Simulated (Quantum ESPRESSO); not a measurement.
# The (110) face of bcc Rb (4-atom slab): surface electronic structure, part 7 of 9

Aim: the bands that angle-resolved photoemission would see on the (110) face of bcc Rb (4-atom slab), and the vacuum level.

Quantum ESPRESSO 7.5; DFT, PBEsol, plane waves, ultrasoft GBRV pseudopotentials, scalar-relativistic (the session's first sound run).

So far, work function, upper face (eV): step 7 (planar potential and vacuum level) 2.28.

## Step 9: Bands by layer

The bands are solved at chosen points on the fixed potential, and their plane-wave coefficients give each state's share by layer.

The input, bands.in:

```
&control
  calculation = 'bands'
  prefix = 'pes'
  outdir = './tmp'
  pseudo_dir = './pp'
  verbosity = 'high'
/
&system
  ibrav = 0
  nat = 4
  ntyp = 1
  ecutwfc = 40.0
  ecutrho = 200.0
  occupations = 'smearing'
  nbnd = 36
  smearing = 'fd'
  degauss = 0.00367
/
&electrons
  conv_thr = 4e-09
  mixing_beta = 0.3
  electron_maxstep = 120
  mixing_mode = 'local-TF'
  diago_full_acc = .true.
/
ATOMIC_SPECIES
Rb 85.4678 rb_pbesol_v1.uspp.F.UPF
CELL_PARAMETERS angstrom
 4.854072150 0.000000000 0.000000000
 -6.472094580 4.576462910 0.000000000
 0.000000000 0.000000000 27.889998680
ATOMIC_POSITIONS crystal
Rb 0.000000000 0.000000000 0.713158850
Rb -0.000000200 0.500000000 0.571052950
Rb 0.000000000 0.000000000 0.428947070
Rb -0.000000200 0.500000000 0.286841160
K_POINTS crystal
40
 0.50000000 0.00000000 0.00000000 1
 0.45833333 0.00000000 0.00000000 1
 0.41666667 0.00000000 0.00000000 1
 0.37500000 0.00000000 0.00000000 1
 0.33333333 0.00000000 0.00000000 1
 0.29166667 0.00000000 0.00000000 1
 ! [... 32 more points ...]
 0.05000000 0.05000000 0.00000000 1
 0.02500000 0.02500000 0.00000000 1
```

The run is started by

```sh
$ OMP_NUM_THREADS=1 mpirun -n 8 pw.x -nk 8 -in bands.in > bands.out
```

Log:

```text
[banner, memory and clock lines left out]
Program PWSCF v.7.5 starts

          URL

     Atomic positions and unit cell read from directory:
     ./tmp/pes.save/

     Message from routine setup:
     using ibrav=0 with symmetry is DISCOURAGED, use correct ibrav instead

     G-vector sticks info

     bravais-lattice index     =            0
     lattice parameter (alat)  =       9.1729  a.u.
     unit-cell volume          =    4181.0106 (a.u.)^3
     number of atoms/cell      =            4
     number of atomic types    =            1
     number of electrons       =        36.00
     number of Kohn-Sham states=           36
     kinetic-energy cutoff     =      40.0000  Ry
     charge density cutoff     =     200.0000  Ry
     Exchange-correlation= SLA  PW   PSX  PSC
                           (   1   4  10   8   0   0   0)

     celldm(1)=   9.172867  celldm(2)=   0.000000  celldm(3)=   0.000000
     celldm(4)=   0.000000  celldm(5)=   0.000000  celldm(6)=   0.000000

     crystal axes: (cart. coord. in units of alat)
               a(1) = (   1.000000   0.000000   0.000000 )
               a(2) = (  -1.333333   0.942809   0.000000 )
               a(3) = (   0.000000   0.000000   5.745691 )

     reciprocal axes: (cart. coord. in units 2 pi/alat)
               b(1) = (  1.000000  1.414213 -0.000000 )
               b(2) = (  0.000000  1.060660  0.000000 )
               b(3) = (  0.000000 -0.000000  0.174043 )

     PseudoPot. # 1 for Rb read from file:
     ./pp/rb_pbesol_v1.uspp.F.UPF
     Pseudo is Ultrasoft + core correction, Zval =  9.0
     Generated by new atomic code, or converted to UPF format
     Using radial grid of  881 points,  6 beta functions with:
                l(1) =   0
                l(2) =   0
                l(3) =   1
                l(4) =   1
                l(5) =   2
                l(6) =   2
     Q(r) pseudized with  8 coefficients,  rinner =    1.900   1.900   1.900
                                                       1.900   1.900

     atomic species   valence    mass     pseudopotential
     Rb                9.00    85.46780     Rb( 1.00)

      4 Sym. Ops., with inversion, found ( 2 have fractional translation)

                                    s                        frac. trans.

      isym =  1     identity

 cryst.   s( 1) = (     1          0          0      )
                  (     0          1          0      )
                  (     0          0          1      )

 cart.    s( 1) = (  1.0000000  0.0000000  0.0000000 )
                  (  0.0000000  1.0000000  0.0000000 )
                  (  0.0000000  0.0000000  1.0000000 )

      isym =  2     180 deg rotation - cart. axis [0,0,1]

 cryst.   s( 2) = (    -1          0          0      )
                  (     0         -1          0      )
                  (     0          0          1      )

 cart.    s( 2) = ( -1.0000000 -0.0000000  0.0000000 )
                  (  0.0000000 -1.0000000  0.0000000 )
                  (  0.0000000  0.0000000  1.0000000 )

      isym =  3     inversion

 cryst.   s( 3) = (    -1          0          0      )    f =(  0.0000002 )
                  (     0         -1          0      )       ( -0.5000000 )
                  (     0          0         -1      )       ( -0.0000000 )

 cart.    s( 3) = ( -1.0000000 -0.0000000  0.0000000 )    f =(  0.6666667 )
                  (  0.0000000 -1.0000000  0.0000000 )       ( -0.4714045 )
                  (  0.0000000  0.0000000 -1.0000000 )       ( -0.0000001 )

      isym =  4     inv. 180 deg rotation - cart. axis [0,0,1]

 cryst.   s( 4) = (     1          0          0      )    f =( -0.0000002 )
                  (     0          1          0      )       (  0.5000000 )
                  (     0          0         -1      )       ( -0.0000000 )

 cart.    s( 4) = (  1.0000000  0.0000000  0.0000000 )    f =( -0.6666667 )
                  (  0.0000000  1.0000000  0.0000000 )       (  0.4714045 )
                  (  0.0000000  0.0000000 -1.0000000 )       ( -0.0000001 )

   Cartesian axes

     site n.     atom                  positions (alat units)
         1        Rb     tau(   1) = (   0.0000000   0.0000000   4.0975904  )
         2        Rb     tau(   2) = (  -0.6666667   0.4714045   3.2810938  )
         3        Rb     tau(   3) = (   0.0000000   0.0000000   2.4645973  )
         4        Rb     tau(   4) = (  -0.6666667   0.4714045   1.6481007  )

   Crystallographic axes

     site n.     atom                  positions (cryst. coord.)
         1        Rb     tau(   1) = (  0.0000000  0.0000000  0.7131589  )
         2        Rb     tau(   2) = ( -0.0000002  0.5000000  0.5710530  )
         3        Rb     tau(   3) = (  0.0000000  0.0000000  0.4289471  )
         4        Rb     tau(   4) = ( -0.0000002  0.5000000  0.2868412  )

     number of k points=    40  Fermi-Dirac smearing, width (Ry)=  0.0037
                       cart. coord. in units 2pi/alat
        k(    1) = (   0.5000000   0.7071066   0.0000000), wk =   0.0500000
        k(    2) = (   0.4583333   0.6481811   0.0000000), wk =   0.0500000
        k(    3) = (   0.4166667   0.5892555   0.0000000), wk =   0.0500000
        k(    4) = (   0.3750000   0.5303300   0.0000000), wk =   0.0500000
        k(    5) = (   0.3333333   0.4714044   0.0000000), wk =   0.0500000
        k(    6) = (   0.2916667   0.4124789   0.0000000), wk =   0.0500000
        k(    7) = (   0.2500000   0.3535533   0.0000000), wk =   0.0500000
        k(    8) = (   0.2083333   0.2946278   0.0000000), wk =   0.0500000
        k(    9) = (   0.1666667   0.2357022   0.0000000), wk =   0.0500000
        k(   10) = (   0.1250000   0.1767767   0.0000000), wk =   0.0500000
        k(   11) = (   0.0833333   0.1178511   0.0000000), wk =   0.0500000
        k(   12) = (   0.0416667   0.0589256   0.0000000), wk =   0.0500000
        k(   13) = (   0.0000000   0.0000000   0.0000000), wk =   0.0500000
        k(   14) = (   0.0000000   0.0662913   0.0000000), wk =   0.0500000
        k(   15) = (   0.0000000   0.1325825   0.0000000), wk =   0.0500000
        k(   16) = (   0.0000000   0.1988738   0.0000000), wk =   0.0500000
[...]
cryst. coord.
[...]
k(   33) = (   0.2000000   0.2000000   0.0000000), wk =   0.0500000
        k(   34) = (   0.1750000   0.1750000   0.0000000), wk =   0.0500000
        k(   35) = (   0.1500000   0.1500000   0.0000000), wk =   0.0500000
        k(   36) = (   0.1250000   0.1250000   0.0000000), wk =   0.0500000
        k(   37) = (   0.1000000   0.1000000   0.0000000), wk =   0.0500000
        k(   38) = (   0.0750000   0.0750000   0.0000000), wk =   0.0500000
        k(   39) = (   0.0500000   0.0500000   0.0000000), wk =   0.0500000
        k(   40) = (   0.0250000   0.0250000   0.0000000), wk =   0.0500000

     Dense  grid:   199847 G-vectors     FFT dimensions: (  45,  72, 240)

     Smooth grid:   143007 G-vectors     FFT dimensions: (  40,  64, 216)

     Dynamical RAM for                 wfc:       9.81 MB

     Dynamical RAM for     wfc (w. buffer):       9.81 MB

     Dynamical RAM for           str. fact:       3.05 MB

     Dynamical RAM for           local pot:       0.00 MB

     Dynamical RAM for          nlocal pot:      19.62 MB

     Dynamical RAM for                qrad:       1.14 MB

     Dynamical RAM for          rho,v,vnew:      26.95 MB

     Dynamical RAM for           G-vectors:      12.53 MB

     Dynamical RAM for          h,s,v(r/c):       0.24 MB

     Dynamical RAM for          <psi|beta>:       0.04 MB

     Dynamical RAM for                 psi:      19.62 MB

     Dynamical RAM for                hpsi:      19.62 MB

     Dynamical RAM for                spsi:      19.62 MB

     Dynamical RAM for      wfcinit/wfcrot:      19.65 MB

     Dynamical RAM for           addusdens:      75.09 MB

     The potential is recalculated from file :
     ./tmp/pes.save/charge-density

     negative rho (up, down):  2.731E-01 0.000E+00
     Starting wfcs are   40 randomized atomic wfcs

     Band Structure Calculation
     Davidson diagonalization with overlap

     Computing kpt #:     1  of     5 on this pool

     Computing kpt #:     2  of     5 on this pool

     Computing kpt #:     3  of     5 on this pool

     Computing kpt #:     4  of     5 on this pool

     Computing kpt #:     5  of     5 on this pool

     ethr =  1.11E-11,  avg # of iterations = 69.5

     End of band structure calculation

          k = 0.5000 0.7071 0.0000 ( 17886 PWs)   bands (ev):

   -28.7753 -28.7752 -28.5733 -28.5714 -12.9069 -12.9069 -12.8761 -12.8758
   -12.8646 -12.8645 -12.7216 -12.7062 -12.6885 -12.6739 -12.6680 -12.6355
     0.6114   0.9583   1.0847   1.1778   1.3657   1.3748   1.5139   2.0026
     2.0183   2.8563   2.9211   3.0981   3.1257   3.2272   3.4198   3.4448
     3.8022   3.9810   4.1065   4.1103

          k = 0.4583 0.6482 0.0000 ( 17856 PWs)   bands (ev):

   -28.7753 -28.7753 -28.5733 -28.5715 -12.9053 -12.9053 -12.8762 -12.8760
   -12.8651 -12.8651 -12.7199 -12.7047 -12.6890 -12.6765 -12.6654 -12.6360
     0.6563   1.0010   1.0978   1.1941   1.3887   1.3985   1.4821   2.0230
     2.0410   2.5630   2.6965   2.8937   3.2297   3.2303   3.4177   3.6392
     3.7847   3.8851   4.0987   4.2620

          k = 0.4167 0.5893 0.0000 ( 17872 PWs)   bands (ev):

   -28.7755 -28.7755 -28.5734 -28.5717 -12.9005 -12.9004 -12.8766 -12.8766
   -12.8665 -12.8664 -12.7147 -12.7003 -12.6903 -12.6808 -12.6613 -12.6376
     0.7882   1.1239   1.1379   1.2430   1.3398   1.4257   1.4565   2.0836
     2.1102   2.1910   2.2960   2.6679   2.9535   3.1053   3.4452   3.7444
     3.7626   4.0500   4.2709   4.3488

          k = 0.3750 0.5303 0.0000 ( 17872 PWs)   bands (ev):

   -28.7758 -28.7758 -28.5735 -28.5722 -12.8928 -12.8928 -12.8775 -12.8773
   -12.8679 -12.8677 -12.7064 -12.6933 -12.6916 -12.6847 -12.6571 -12.6402
     0.9960   1.0319   1.2064   1.2694   1.3042   1.3241   1.5657   1.8848
     2.0307   2.1828   2.2281   2.4860   2.5662   2.9728   3.4618   3.7089
     3.9110   4.2480   4.2963   4.3069

          k = 0.3333 0.4714 0.0000 ( 17836 PWs)   bands (ev):

[...]
3.8963   4.1183   4.1576   4.3546

          k = 0.2917 0.4125 0.0000 ( 17821 PWs)   bands (ev):

[...]
3.7354   3.7609   4.3573   4.3837

          k = 0.2500 0.3536 0.0000 ( 17811 PWs)   bands (ev):

[...]
3.6112   3.8850   4.1710   4.2678

          k = 0.2083 0.2946 0.0000 ( 17811 PWs)   bands (ev):

[...]
3.7272   4.0797   4.0804   4.2850

          k = 0.1667 0.2357 0.0000 ( 17843 PWs)   bands (ev):

[...]
3.8805   4.2512   4.3003   4.3305

          k = 0.1250 0.1768 0.0000 ( 17859 PWs)   bands (ev):

[...]
4.1328   4.2661   4.4022   4.5955

          k = 0.0833 0.1179 0.0000 ( 17855 PWs)   bands (ev):

[...]
4.3724   4.4721   4.5348   4.7353

          k = 0.0417 0.0589 0.0000 ( 17833 PWs)   bands (ev):

[...]
4.3836   4.6211   4.6270   4.6959

          k = 0.0000 0.0000 0.0000 ( 17831 PWs)   bands (ev):

[...]
4.4324   4.5182   4.6116   4.6983

          k = 0.0000 0.0663 0.0000 ( 17847 PWs)   bands (ev):

[...]
4.3806   4.5250   4.5316   4.5799

          k = 0.0000 0.1326 0.0000 ( 17863 PWs)   bands (ev):

[...]
4.3582   4.4316   4.4951   4.4956

          k = 0.0000 0.1989 0.0000 ( 17866 PWs)   bands (ev):

[...]
4.4200   4.4418   4.5187   4.5339

[...]
k = 0.2000 0.4950 0.0000 ( 17867 PWs)   bands (ev):

[...]
3.8151   3.9859   4.1040   4.4092

          k = 0.1750 0.4331 0.0000 ( 17844 PWs)   bands (ev):

[...]
3.8027   3.9415   4.3104   4.3588

          k = 0.1500 0.3712 0.0000 ( 17839 PWs)   bands (ev):

[...]
3.8367   4.0805   4.2640   4.3344

          k = 0.1250 0.3094 0.0000 ( 17826 PWs)   bands (ev):

[...]
3.9268   4.1347   4.3130   4.4135

          k = 0.1000 0.2475 0.0000 ( 17831 PWs)   bands (ev):

[...]
4.1200   4.2610   4.3479   4.5289

          k = 0.0750 0.1856 0.0000 ( 17854 PWs)   bands (ev):

[...]
4.2901   4.3711   4.4114   4.6626

          k = 0.0500 0.1237 0.0000 ( 17865 PWs)   bands (ev):

   -28.7793 -28.7793 -28.5776 -28.5753 -12.8911 -12.8907 -12.8330 -12.8328
   -12.8196 -12.8196 -12.6932 -12.6582 -12.6388 -12.6368 -12.6270 -12.6259
    -1.5029  -1.1609  -0.5957   0.0969   1.0320   1.4587   2.0147   2.6349
     2.7121   2.7365   2.8138   3.1421   3.5602   3.5700   3.6454   4.0712
     4.3706   4.5467   4.5660   4.6891

          k = 0.0250 0.0619 0.0000 ( 17852 PWs)   bands (ev):

   -28.7796 -28.7796 -28.5779 -28.5755 -12.8923 -12.8917 -12.8278 -12.8278
   -12.8162 -12.8162 -12.6948 -12.6518 -12.6404 -12.6323 -12.6231 -12.6228
    -1.6097  -1.2648  -0.6971  -0.0044   0.9814   1.3877   1.9591   2.6670
     2.7121   2.8269   2.9979   3.3291   3.5951   3.6673   3.7284   4.0770
     4.3861   4.5967   4.6100   4.6746

     XML data file, pseudopotentials, collected wavefunctions

                                        0.00s GPU  (     302 calls)
```

The job ended after 3.2 min (8 MPI ranks of Arm Neoverse N1, shared host; 26 min of CPU time).

A(k,E), total over k along the path and E. Zero: Fermi level.

Values in eV⁻¹, 12 rows by 16 columns, each cell a mean:
```
5.3 3.8 4.7 4.3 4.6 3.6 2.1 3.1 6.0 6.0 3.9 4.4 4.1 4.7 3.9 2.5
4.1 4.6 4.9 4.1 3.8 4.6 4.3 4.5 4.7 4.1 4.7 4.7 4.5 3.5 4.7 4.3
5.6 6.3 3.3 2.0 2.0 3.1 4.1 4.2 3.0 4.0 4.7 3.7 2.1 2.0 2.5 4.1
2.2 2.2 1.6 1.2 1.2 1.5 3.6 2.8 1.8 2.0 3.3 1.8 1.2 1.1 1.3 3.0
0.2 0.4 1.9 1.6 1.6 1.9 0.8 1.3 1.9 1.4 0.4 1.9 1.6 1.7 1.8 1.3
0.1 0.1 0.6 1.9 1.9 0.8 0.1 0.1 0.1 0.1 0.1 0.4 1.8 2.0 1.3 0.1
0.0 0.0 0.1 0.2 0.2 0.1 0.0 0.0 0.0 0.0 0.0 0.1 0.1 0.2 0.1 0.0
0.0 0.0 0.0 0.0 0.0 0.0 0.0 0.0 0.0 0.0 0.0 0.0 0.0 0.0 0.0 0.0
0.0 0.0 0.0 0.0 0.0 0.0 0.0 0.0 0.0 0.0 0.0 0.0 0.0 0.0 0.0 0.0
0.0 0.0 0.0 0.0 0.0 0.0 0.0 0.0 0.0 0.0 0.0 0.0 0.0 0.0 0.0 0.0
0.0 0.0 0.0 0.0 0.0 0.0 0.0 0.0 0.0 0.0 0.0 0.0 0.0 0.0 0.0 0.0
0.0 0.0 0.0 0.0 0.0 0.0 0.0 0.0 0.0 0.0 0.0 0.0 0.0 0.0 0.0 0.0
```
Columns: k along the path (Å⁻¹) from 0 to 4.22 (not evenly spaced); rows upwards: E (eV) from -7.7 to 3.60.

A(k,E), top over k along the path and E. Zero: Fermi level.

Values in eV⁻¹, 12 rows by 16 columns, each cell a mean:
```
1.44 1.02 1.17 0.96 1.02 0.82 0.60 0.81 1.48 1.55 1.04 1.03 0.92 1.07 0.87 0.64
1.29 1.57 1.21 0.83 0.76 1.12 1.07 1.12 1.16 1.05 1.33 1.21 0.95 0.66 1.08 1.09
1.41 1.50 0.84 0.55 0.54 0.82 1.25 1.22 0.77 1.02 1.32 0.96 0.57 0.53 0.68 1.18
0.46 0.50 0.43 0.31 0.31 0.42 0.88 0.71 0.52 0.56 0.76 0.49 0.32 0.30 0.36 0.76
0.04 0.08 0.50 0.45 0.45 0.53 0.17 0.27 0.45 0.30 0.08 0.47 0.46 0.46 0.52 0.28
0.01 0.02 0.13 0.47 0.48 0.16 0.02 0.02 0.03 0.02 0.02 0.08 0.42 0.49 0.27 0.03
0.01 0.01 0.01 0.03 0.04 0.01 0.01 0.01 0.01 0.01 0.01 0.01 0.03 0.04 0.02 0.01
0.01 0.01 0.01 0.01 0.01 0.01 0.01 0.01 0.01 0.01 0.01 0.01 0.01 0.01 0.01 0.01
0.00 0.00 0.00 0.01 0.01 0.00 0.00 0.00 0.00 0.00 0.00 0.00 0.00 0.01 0.00 0.00
0.00 0.00 0.00 0.00 0.00 0.00 0.00 0.00 0.00 0.00 0.00 0.00 0.00 0.00 0.00 0.00
0.00 0.00 0.00 0.00 0.00 0.00 0.00 0.00 0.00 0.00 0.00 0.00 0.00 0.00 0.00 0.00
0.00 0.00 0.00 0.00 0.00 0.00 0.00 0.00 0.00 0.00 0.00 0.00 0.00 0.00 0.00 0.00
```
Columns: k along the path (Å⁻¹) from 0 to 4.22 (not evenly spaced); rows upwards: E (eV) from -7.7 to 3.60.

A(k,E), middle over k along the path and E. Zero: Fermi level.

Values in eV⁻¹, 12 rows by 16 columns, each cell a mean:
```
1.13 0.69 0.74 0.90 0.96 0.53 0.17 0.34 1.08 1.02 0.69 0.72 0.83 1.01 0.67 0.22
0.70 0.63 1.04 0.75 0.69 0.92 0.91 0.96 1.05 0.92 0.86 0.98 0.85 0.61 0.92 0.89
1.37 1.57 0.73 0.30 0.30 0.65 0.83 0.84 0.64 0.84 1.04 0.81 0.34 0.28 0.49 0.85
0.58 0.56 0.33 0.21 0.20 0.32 0.84 0.67 0.44 0.47 0.82 0.39 0.22 0.19 0.25 0.71
0.04 0.10 0.42 0.39 0.39 0.43 0.23 0.35 0.44 0.36 0.11 0.43 0.38 0.41 0.40 0.32
0.01 0.02 0.18 0.42 0.42 0.22 0.02 0.02 0.03 0.02 0.02 0.12 0.41 0.43 0.33 0.03
0.01 0.01 0.01 0.05 0.05 0.02 0.01 0.01 0.01 0.01 0.01 0.01 0.04 0.06 0.02 0.01
0.00 0.00 0.01 0.01 0.01 0.01 0.00 0.01 0.01 0.01 0.01 0.01 0.01 0.01 0.01 0.01
0.00 0.00 0.00 0.00 0.00 0.00 0.00 0.00 0.00 0.00 0.00 0.00 0.00 0.00 0.00 0.00
0.00 0.00 0.00 0.00 0.00 0.00 0.00 0.00 0.00 0.00 0.00 0.00 0.00 0.00 0.00 0.00
0.00 0.00 0.00 0.00 0.00 0.00 0.00 0.00 0.00 0.00 0.00 0.00 0.00 0.00 0.00 0.00
0.00 0.00 0.00 0.00 0.00 0.00 0.00 0.00 0.00 0.00 0.00 0.00 0.00 0.00 0.00 0.00
```
Columns: k along the path (Å⁻¹) from 0 to 4.22 (not evenly spaced); rows upwards: E (eV) from -7.7 to 3.60.

Peaks of A(k,E) at the labelled points: for each region the eleven nearest the zero at most, each over 6 % of that point's highest, and the highest may be left out; weight and spread sum the levels within three half widths or 0.3 eV, so near peaks share levels. Peaks of the spectral function, the first 40 of 110 rows:

```tsv
point	weight on	E (eV)	A (1/eV)	weight near the peak	rms spread of levels (eV)
(½,0)	total	0.38	3.861	1	0
(½,0)	total	0.9	7.449	5	0.161
(½,0)	total	1.12	8.872	5	0.153
(½,0)	total	1.76	6.938	2	0.008
(½,0)	total	2.66	7.659	4	0.114
(½,0)	total	2.88	9.611	6	0.187
(½,0)	total	3.18	8.213	4	0.133
(½,0)	total	3.58	5.377	4	0.126
(½,0)	top	0.38	0.649	0.145	0
(½,0)	top	0.74	1.591	0.735	0.099
(½,0)	top	0.92	1.684	1.225	0.172
(½,0)	top	1.12	2.091	1.03	0.137
(½,0)	top	1.76	3.028	0.914	0.008
(½,0)	top	2.64	1.806	1.068	0.117
(½,0)	top	2.88	2.771	1.483	0.165
(½,0)	top	3.18	1.792	0.945	0.133
(½,0)	middle	0.36	1.305	0.369	0
(½,0)	middle	0.84	1.781	1.228	0.146
(½,0)	middle	1.12	2.866	1.501	0.157
(½,0)	middle	2.66	1.987	0.698	0.082
(½,0)	middle	3	1.675	1.084	0.116
(½,0)	middle	3.18	2.611	1.028	0.103
(½,0)	middle	3.56	1.505	0.568	0.087
Γ	total	-1.88	3.478	1	0
Γ	total	-1.54	3.558	1	0
Γ	total	-0.98	3.42	1	0
Γ	total	-0.28	3.356	1	0
Γ	total	0.72	3.517	1	0
Γ	total	1.12	3.584	1	0
Γ	total	1.7	3.546	1	0
Γ	total	2.44	6.933	3	0.107
Γ	total	2.66	5.446	4	0.166
Γ	total	2.82	5.006	2	0.086
Γ	total	3.16	5.011	3	0.116
Γ	top	-1.88	0.572	0.147	0
Γ	top	-1.54	1.15	0.338	0
Γ	top	-0.98	1.094	0.324	0
Γ	top	-0.28	0.744	0.218	0
Γ	top	0.72	1.051	0.301	0
Γ	top	1.12	1.138	0.327	0
```

States with weight above 0.08 nearest the zero at (½,0) of the zone, within the window kept, -1.9 to 3.7 eV (levels that the program groups as degenerate share a row):

```tsv
E (eV)	weight, total	weight, top	weight, middle
0.37	1.00	0.14	0.37
0.71	1.00	0.34	0.06
0.84	1.00	0.13	0.39
0.93	1.00	0.26	0.05
1.12	1.00	0.15	0.52
1.13	1.00	0.34	0.21
1.27	1.00	0.15	0.33
1.76	1.00	0.46	0.01
1.77	1.00	0.45	0.02
2.61	1.00	0.30	0.18
```

States with weight above 0.08 nearest the zero at Γ of the zone, within the window kept, -1.9 to 3.7 eV (levels that the program groups as degenerate share a row):

```tsv
E (eV)	weight, total	weight, top	weight, middle
-1.89	1.00	0.15	0.38
-1.54	1.00	0.34	0.05
-0.98	1.00	0.32	0.30
-0.28	1.00	0.22	0.21
0.72	1.00	0.30	0.15
1.12	1.00	0.33	0.13
1.70	1.00	0.18	0.14
2.40	1.00	0.12	0.05
2.46	1.00	0.19	0.21
2.65	1.00	0.18	0.33
```

States with weight above 0.08 nearest the zero at (0,½) of the zone, within the window kept, -1.9 to 3.7 eV (levels that the program groups as degenerate share a row):

```tsv
E (eV)	weight, total	weight, top	weight, middle
0.06	2.00	0.25	0.82
0.27	2.00	0.64	0.12
0.92	2.00	0.63	0.59
1.40	2.00	0.64	0.28
1.81	2.00	0.57	0.29
2.42	2.00	0.28	0.75
2.71	2.00	0.80	0.06
```

States with weight above 0.08 nearest the zero at (½,½) of the zone, within the window kept, -1.9 to 3.7 eV (levels that the program groups as degenerate share a row):

```tsv
E (eV)	weight, total	weight, top	weight, middle
0.06	2.00	0.25	0.82
0.27	2.00	0.64	0.12
0.92	2.00	0.63	0.59
1.40	2.00	0.64	0.28
1.81	2.00	0.57	0.29
2.42	2.00	0.28	0.75
2.71	2.00	0.80	0.06
```

(Continued in part 8 of 9.)

[Logs are printed without paths, hosts, clocks, repeated set-up lines and the standing remarks that a program may print on its own settings, such as how far it seeks lower states.]

[Hosts, paths, dates, database ids (printed as entryN), source tags and the programs' standing remarks are cut or masked in the printed files.]

[Maps of the electrostatic potential energy from the unnamed code leave out the sawtooth potential of an applied field or a dipole correction, so their vacuum need not be flat; work functions include it.]
